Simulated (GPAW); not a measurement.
# MoSe2 (R3m): the Se K absorption edge, part 4 of 4

Aim: the dependence of the Se K near-edge features of MoSe2 (R3m) on volume.

GPAW 26.7.0; X-ray absorption from dipole matrix elements to empty bands, plane-wave PAW LDA.

So far. Step 10 (Spectrum with FCH, Se atom 2): Against the first run the r.m.s. difference is 2 %. The highest intensity below 24 eV stays at 1.0 eV.

## 12. Spectrum with FCH, Se atom 2

Shorter bonds are expected to push antibonding states and scattering resonances up, and longer ones down; the cell is scaled to test that.

Changed against the first core-hole run: volume scale from 1 to 1.06.

File xas.py:

```python
import numpy as np
from ase import Atoms
from ase.parallel import parprint, paropen
from gpaw import GPAW, PW, FermiDirac, Mixer, MixerDif, setup_paths
from gpaw.test import gen
setup_paths.insert(0, '.')
gen('Se', name='fch1s', xcname='LDA', corehole=(1, 0, 1), write_xml=True)
from gpaw.mpi import world
world.barrier()

atoms = Atoms('Mo3Se6',
    cell=[[-5.03485101, -2.90687259, 0],
     [5.03485101, -2.90687259, 0],
     [1.67828367, 0.96895753, 6.59077728]],
    scaled_positions=[[0.3333, 0, 0.9999],
     [0.99996667, 0.33333333, 0.9999],
     [0.66663333, 0.66666667, 0.9999],
     [0.5833, 0, 0.7499],
     [0.24996667, 0.33333333, 0.7499],
     [0.91663333, 0.66666667, 0.7499],
     [0.74963333, 0, 0.2489],
     [0.4163, 0.33333333, 0.2489],
     [0.08296667, 0.66666667, 0.2489]],
    pbc=True)
atoms.calc = calc = GPAW(legacy_gpaw=True, mode=PW(430, force_complex_dtype=True), xc='LDA', setups={3: 'fch1s'},
    kpts={'size': (4, 4, 3), 'gamma': True}, occupations=FermiDirac(0.02),
    charge=0, mixer=Mixer(0.1, 5, 50), maxiter=150,
    convergence={'density': 0.0001, 'eigenstates': 1e-6}, txt='scf.txt')
energy = atoms.get_potential_energy() + calc.get_reference_energy()
ef = calc.get_fermi_level()
out = dict(energy=energy, fermi=ef, forces=atoms.get_forces().tolist())
parprint(f'all-electron energy {energy:.4f} eV, Fermi level {ef:.4f} eV')
ev = np.array([[calc.get_eigenvalues(k, s) for k in range(len(calc.get_ibz_k_points()))] for s in range(calc.get_number_of_spins())])
out['homo'], out['lumo'], out['counts'] = ev[ev < ef].max(), ev[ev > ef].min(), sorted(set((ev < ef).sum((0, 2)).tolist()))
out['filled'] = (ev[:, 0] < ef).sum(1).tolist()

from ase.units import Ha
from gpaw.xas import dipole_matrix_elements
nb = int(calc.get_number_of_electrons() / 2) + 133
top, nb = nb, nb + 8 + nb // 12
nscf = calc.fixed_density(kpts={'size': (5, 5, 4), 'gamma': True}, nbands=nb,
    convergence={'bands': top, 'eigenstates': 5e-3}, maxiter=60, txt='nscf.txt')
cell = atoms.cell.array
ops = [cell.T @ U.T @ np.linalg.inv(cell.T) for U in nscf.wfs.kd.symmetry.op_scc]
filled = [39]  # bands filled in the ground state, by spin
E = np.arange(-6, 34, 0.1)
fwhm = np.interp(E, [4, 25], [2.33, 3.5])
Y, X, zero, highest = 0, 0, 1e9, 1e9
for spin in range(nscf.get_number_of_spins()):
    wfs = nscf.wfs
    mine = wfs.bd.get_slice()  # this rank's bands
    A = dipole_matrix_elements(wfs.setups[3])
    eps = np.zeros((wfs.kd.nibzkpts, nb))
    d = np.zeros((3, A.shape[1], wfs.kd.nibzkpts, nb), complex)
    for kpt in wfs.kpt_u:
        if kpt.s == spin and 3 in kpt.P_ani:
            eps[kpt.k, mine] = kpt.eps_n * Ha
            d[:, :, kpt.k, mine] = (kpt.weight * wfs.nspins / 2) ** 0.5 * np.inner(A, kpt.P_ani[3])
    world.sum(eps)
    world.sum(d)
    T = np.einsum('amkn,bmkn->abkn', d, d.conj()).real
    T = sum(np.einsum('ai,ijkn,bj->abkn', R, T, R) for R in ops) / len(ops)
    empty = np.ones_like(eps, bool) & (np.arange(nb) >= filled[spin])
    zero, highest = min(zero, eps[empty].min()), min(highest, eps[:, top - 1].min())
    lines = [(eps, T, empty)] if spin == 0 else lines + [(eps, T, empty)]
for eps, T, empty in lines:
    f = np.einsum('aakn->akn', T).reshape(3, -1)
    x = eps.ravel() - zero
    w = np.interp(x, E, fwhm) / 2.35482
    g = np.exp(-0.5 * ((E[:, None] - x) / w) ** 2) / (w * (2 * np.pi) ** 0.5)
    Y = Y + (f * empty.ravel()) @ g.T
    X = X + (f * ~empty.ravel()) @ g.T
out.update(E=E.round(2).tolist(), xas=Y.tolist(), xes=X.tolist(), zero=zero, valid=highest - zero, nk=len(eps), nb=nb)
for i in range(0, len(E), 10):
    parprint(f'{E[i]:7.2f}', *(f'{v:10.3e}' for v in Y[:, i]))
import json
with paropen('out.json', 'w') as f:
    json.dump(out, f)
```

Run with:

```bash
> OMP_NUM_THREADS=1 mpirun -n 4 gpaw python xas.py
```

Numbers of over 12 decimals in the logs are rounded to 6 here.

Output:

```text
Input parameters:
  convergence: {density: 0.0001,
                eigenstates: 1e-06}
  kpts: {gamma: True,
         size: (4, 4, 3)}
  maxiter: 150
  mixer: {backend: pulay,
          beta: 0.1,
          method: separate,
          nmaxold: 5,
          weight: 50}
  mode: {ecut: 430.0,
         force_complex_dtype: True,
         name: pw}
  occupations: {fixmagmom: False,
                name: fermi-dirac,
[...]
*p    :     0.350513
*d    :     0.000000
--------------------------------

Diagonalizing with gridspacing h=0.050

state   all-electron     PAW
-------------------------------
4s:      -1.105925    -1.106630
4p:      -0.649487    -0.650084
*d:                   -0.134651
*f:                   -0.017877
-------------------------------
all-electron energy -713567.6697 eV, Fermi level 7.5209 eV
[...]
32.00  8.451e-08  8.454e-08  9.493e-08
  33.00  8.599e-08  8.597e-08  9.663e-08
[key lines of the parts left out:]
Converged after 17 iterations.
Dipole moment: (0.016325, 0.009425, 0.220004) |e|*Ang
Free energy:    -86.371255
Fermi level: 7.52093
```

Wall time 2.8 min (4 MPI ranks of Arm Neoverse V2, shared host); peak memory 0.53 GiB; 11 min of CPU time.

```
E (eV)  first run  this run
  -2.0       0.05      0.05
  -1.0       0.38      0.42
   0.0       1.29      1.37
   1.0       1.94      1.97
   2.0       1.58      1.52
   3.0       0.87      0.75
   4.0       0.36      0.32
   5.0       0.32      0.37
   6.0       0.58      0.66
   7.0       0.90      0.95
   8.0       1.12      1.14
   9.0       1.15      1.17
  10.0       1.13      1.17
  11.0       1.15      1.20
  12.0       1.17      1.19
  13.0       1.13      1.11
  14.0       1.03      0.99
  15.0       0.93      0.88
  16.0       0.86      0.82
  17.0       0.83      0.83
  18.0       0.87      0.87
  19.0       0.92      0.90
  20.0       0.91      0.88
  21.0       0.87      0.86
  22.0       0.85      0.85
  23.0       0.83      0.84
  24.0       0.82      0.85
  25.0       0.85      0.90
  26.0       0.90      0.96
  27.0       0.95      1.00
  28.0       0.99      1.01
  29.0       1.00      1.01
  30.0       1.00      0.98
  31.0       0.97      0.97
  32.0       0.95      0.98
```

The scaled spectrum changes by 4 % r.m.s. The highest intensity below 24 eV stays at 1.0 eV.

The photon energy of the zero moves by -0.11 eV.

## 13. The volumes side by side

```
volume  nearest distance (Å)  shift of the zero (eV)  maximum 1 (eV above own zero)  maximum 2 (eV above own zero)  maximum 3 (eV above own zero)
  0.94                 2.444                   +0.12                            1.2                           12.6                           20.0
  0.97                 2.470                   +0.06                            1.2                           12.2                           19.6
     1                 2.495                   +0.00                            1.0                           12.0                           19.4
  1.03                 2.519                   -0.06                            1.0                           11.6                           19.2
  1.06                 2.544                   -0.11                            1.0                           11.4                           19.0
```

The curves, each shifted by its zero's change so that they share one photon-energy axis, counted from the zero at V × 1:

```
E (eV)  V × 0.94  V × 0.97  V × 1  V × 1.03  V × 1.06
  -2.0      0.03      0.04   0.05      0.06      0.07
  -1.0      0.28      0.33   0.38      0.44      0.51
   0.0      1.09      1.19   1.29      1.38      1.48
   1.0      1.87      1.90   1.94      1.95      1.96
   2.0      1.69      1.64   1.58      1.51      1.43
   3.0      1.06      0.96   0.87      0.77      0.68
   4.0      0.49      0.42   0.36      0.32      0.30
   5.0      0.29      0.30   0.32      0.36      0.40
   6.0      0.47      0.53   0.58      0.64      0.69
   7.0      0.80      0.86   0.90      0.95      0.98
   8.0      1.07      1.09   1.12      1.13      1.15
   9.0      1.14      1.14   1.15      1.16      1.17
  10.0      1.10      1.11   1.13      1.15      1.18
  11.0      1.09      1.12   1.15      1.18      1.21
  12.0      1.12      1.14   1.17      1.18      1.19
  13.0      1.13      1.13   1.13      1.12      1.09
  14.0      1.08      1.06   1.03      1.00      0.97
  15.0      0.99      0.96   0.93      0.90      0.87
  16.0      0.91      0.89   0.86      0.84      0.82
  17.0      0.86      0.85   0.83      0.83      0.83
  18.0      0.86      0.86   0.87      0.88      0.88
  19.0      0.91      0.92   0.92      0.91      0.90
  20.0      0.95      0.93   0.91      0.89      0.88
  21.0      0.92      0.89   0.87      0.86      0.86
  22.0      0.87      0.85   0.85      0.84      0.85
  23.0      0.84      0.83   0.83      0.83      0.84
  24.0      0.82      0.82   0.82      0.84      0.86
  25.0      0.81      0.83   0.85      0.88      0.91
  26.0      0.84      0.87   0.90      0.93      0.97
  27.0      0.89      0.92   0.95      0.98      1.00
  28.0      0.94      0.96   0.99      1.00      1.02
  29.0      0.97      0.99   1.00      1.01      1.00
  30.0      0.99      1.00   1.00      0.99      0.98
  31.0      1.00      0.98   0.97      0.96      0.97
  32.0      0.96      0.95   0.95      0.96      0.98
```

## 14. Outcome

```yaml
absorber_and_edge: Se K, atom 2 of the ground-state input (counted from 1)
surroundings: 3 Mo at 2.49 Å (pyramidal, site symmetry 3m)
highest_intensity_below_24_ev: 1.0 eV above the zero, height 1.94
```

**Reading.** From V × 0.94 to V × 1.06 the nearest distance grows by 0.100 Å and the zero moves by -0.23 eV. Above their own zero, the maxima move from 1.2 to 1.0 eV, from 12.6 to 11.4 eV and from 20.0 to 19.0 eV. The Se K edge of atom 2, with 3 Mo at 2.49 Å (pyramidal, site symmetry 3m), has its highest intensity of the first 24 eV at 1.0 eV above the zero, 1.9 times the mean level of the first 20 eV (Gaussian full width 2.33 eV up to 4 eV, rising linearly to 3.5 eV at 25 eV). At the Se K edge of atom 2 polarisation matters most near 0.4 eV, where the curves differ by 1.0 on this scale. The script folds with a Gaussian, whereas the core hole's own line is a Lorentzian, so the onset is too steep and the first peak too high. The crystal has 2 inequivalent Se sites and not all are shown here, while a measurement adds them all. The holes are only 5.7 Å apart, so the shape is probably not converged with cell size; no larger cell was run here. The structure is a published determination, not relaxed.

[Banner, clock and machine lines of the logs are left out without a mark of their own.]

[Logs are printed without paths, hosts, clocks, repeated set-up lines and the standing remarks that a program may print on its own settings, such as how far it seeks lower states.]

[Hosts, paths, dates, database ids (printed as entryN), source tags and the programs' standing remarks are cut or masked in the printed files.]

[Lists of maxima count a maximum above −3 eV only where it reaches 4 % of the highest in the window and stands out from its surroundings by 2 % of it (1.5 % where it reaches 55 %); shoulders and weaker maxima are passed over, and of the rest the first, up to two pre-edge ones and the few strongest are named.]
